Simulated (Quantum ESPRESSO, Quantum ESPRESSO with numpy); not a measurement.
# Calculated records

```
RbCl: polar coupling, polarons and model mobilities
1.0
     0.00000    3.27400    3.27400
     3.27400    0.00000    3.27400
     3.27400    3.27400    0.00000
Rb Cl
1 1
Direct
  0.00000 0.00000 0.00000
  0.50000 0.50000 0.50000
# method: DFT PBEsol, scalar-relativistic, plane waves, PseudoDojo norm-conserving pseudopotentials
# program: Quantum ESPRESSO 7.5 and Quantum ESPRESSO with numpy post-processing
# settings of one run: cutoff 58 Ry, 6×6×6 k-mesh, fixed occupations, acoustic sum rule “simple”, q direction (1, 0, 0)
# notes: The database entry behind the starting cell differs from later determinations by our own check (about 0.5 % short). The continuum model cannot tell whether a carrier traps itself on a few atoms, as holes do in many halides and oxides. These are closed-form models on parabolic, isotropic bands, good for trends. They leave out intervalley, optical deformation and piezoelectric scattering, so where polar coupling is weak the mobilities can be several times too high, for holes up to ten times. Semilocal functionals usually give gaps that are too small, and light masses that are too light along with them. Spin–orbit coupling is left out, which can shift and split bands of the heavier elements.
# electron polaron: α = 3.85, binding 85.9 meV, Hellwarth mobility (polar modes) 12 cm²/Vs at 300 K
# hole polaron: α = 12.6, binding 416 meV, Hellwarth mobility (polar modes) 0.0466 cm²/Vs at 300 K
```

Measured cost of this study's runs, whether or not they are used above (RbCl, 2 atoms), on shared hosts:

| program | run | level | k-mesh | cutoff | dense mesh | hardware | runs | wall time |
| --- | --- | --- | --- | --- | --- | --- | --- | --- |
| Quantum ESPRESSO's pw.x | SCF | PBEsol | 6×6×6 | 35 Ry to 58 Ry | – | 4 MPI ranks of Intel Xeon 6975P-C (Granite Rapids) | 11 | 2.8 to 7.1 s each |
| Quantum ESPRESSO's pw.x | states at fixed density | PBEsol | 14×14×14 to 18×18×18 | 35 Ry to 58 Ry | 14×14×14 to 18×18×18 | 4 MPI ranks of Intel Xeon 6975P-C (Granite Rapids) | 4 | 8.2 to 35 s each |
| Quantum ESPRESSO's pw.x | bands at fixed density | PBEsol | – | 35 Ry to 58 Ry | – | 4 MPI ranks of Intel Xeon 6975P-C (Granite Rapids) | 10 | 1.7 to 20 s each |
| Quantum ESPRESSO's ph.x | phonons by linear response | PBEsol | 6×6×6 | 58 Ry | – | 4 MPI ranks of Intel Xeon 6975P-C (Granite Rapids) | 1 | 53 s |
| Quantum ESPRESSO's dynmat.x | zone-centre modes, IR and Raman | PBEsol | 6×6×6 | 58 Ry | – | 1 thread of Intel Xeon 6975P-C (Granite Rapids) | 2 | 0.72 to 0.79 s each |
| Quantum ESPRESSO's pw.x | SCF | LDA | 6×6×6 | 58 Ry | – | 4 MPI ranks of Intel Xeon 6975P-C (Granite Rapids) | 7 | 3.7 to 6.4 s each |
| Quantum ESPRESSO's pw.x | states at fixed density | LDA | 14×14×14 | 58 Ry | 14×14×14 | 4 MPI ranks of Intel Xeon 6975P-C (Granite Rapids) | 1 | 15 s |
| Quantum ESPRESSO's pw.x | bands at fixed density | LDA | – | 58 Ry | – | 4 MPI ranks of Intel Xeon 6975P-C (Granite Rapids) | 7 | 1.6 to 18 s each |
| Quantum ESPRESSO's pw.x | SCF | PBE | 6×6×6 | 45 Ry to 58 Ry | – | 4 MPI ranks of Intel Xeon 6975P-C (Granite Rapids) | 8 | 4.2 to 7.4 s each |
| Quantum ESPRESSO's pw.x | states at fixed density | PBE | 14×14×14 | 45 Ry to 58 Ry | 14×14×14 | 4 MPI ranks of Intel Xeon 6975P-C (Granite Rapids) | 2 | 9.8 to 17 s each |
| Quantum ESPRESSO's pw.x | bands at fixed density | PBE | – | 45 Ry to 58 Ry | – | 4 MPI ranks of Intel Xeon 6975P-C (Granite Rapids) | 8 | 1.6 to 18 s each |
| Quantum ESPRESSO's pw.x | SCF | PBEsol, spin-orbit | 6×6×6 | 58 Ry | – | 4 MPI ranks of Intel Xeon 6975P-C (Granite Rapids) | 1 | 15 s |
| Quantum ESPRESSO's pw.x | states at fixed density | PBEsol, spin-orbit | 14×14×14 | 58 Ry | 14×14×14 | 4 MPI ranks of Intel Xeon 6975P-C (Granite Rapids) | 1 | 68 s |
| Quantum ESPRESSO's pw.x | bands at fixed density | PBEsol, spin-orbit | – | 58 Ry | – | 4 MPI ranks of Intel Xeon 6975P-C (Granite Rapids) | 1 | 81 s |
| Quantum ESPRESSO's pw.x | cell relaxation | PBEsol | 6×6×6 | 58 Ry | – | 4 MPI ranks of Intel Xeon 6975P-C (Granite Rapids) | 1 | 14 s |
| Quantum ESPRESSO's pw.x | SCF (altered settings) | PBEsol | 6×6×6 | 14 Ry | – | 4 MPI ranks of Intel Xeon 6975P-C (Granite Rapids) | 1 | 1.4 s |
| Quantum ESPRESSO's pw.x | states at fixed density (altered settings) | PBEsol | 14×14×14 | 14 Ry | 14×14×14 | 4 MPI ranks of Intel Xeon 6975P-C (Granite Rapids) | 1 | 2.9 s |
| Quantum ESPRESSO's pw.x | bands at fixed density (altered settings) | PBEsol | – | 14 Ry | – | 4 MPI ranks of Intel Xeon 6975P-C (Granite Rapids) | 1 | 4 s |

Each time is that of one step. Some steps read the files of earlier runs, which need not all be listed here.

[Launcher and loader lines and one remark on files are left out of these logs.]

[Logs are printed without paths, hosts, clocks, repeated set-up lines and the standing remarks that a program may print on its own settings, such as how far it seeks lower states.]

[Hosts, paths, dates, database ids (printed as entryN), source tags and the programs' standing remarks are cut or masked in the printed files.]
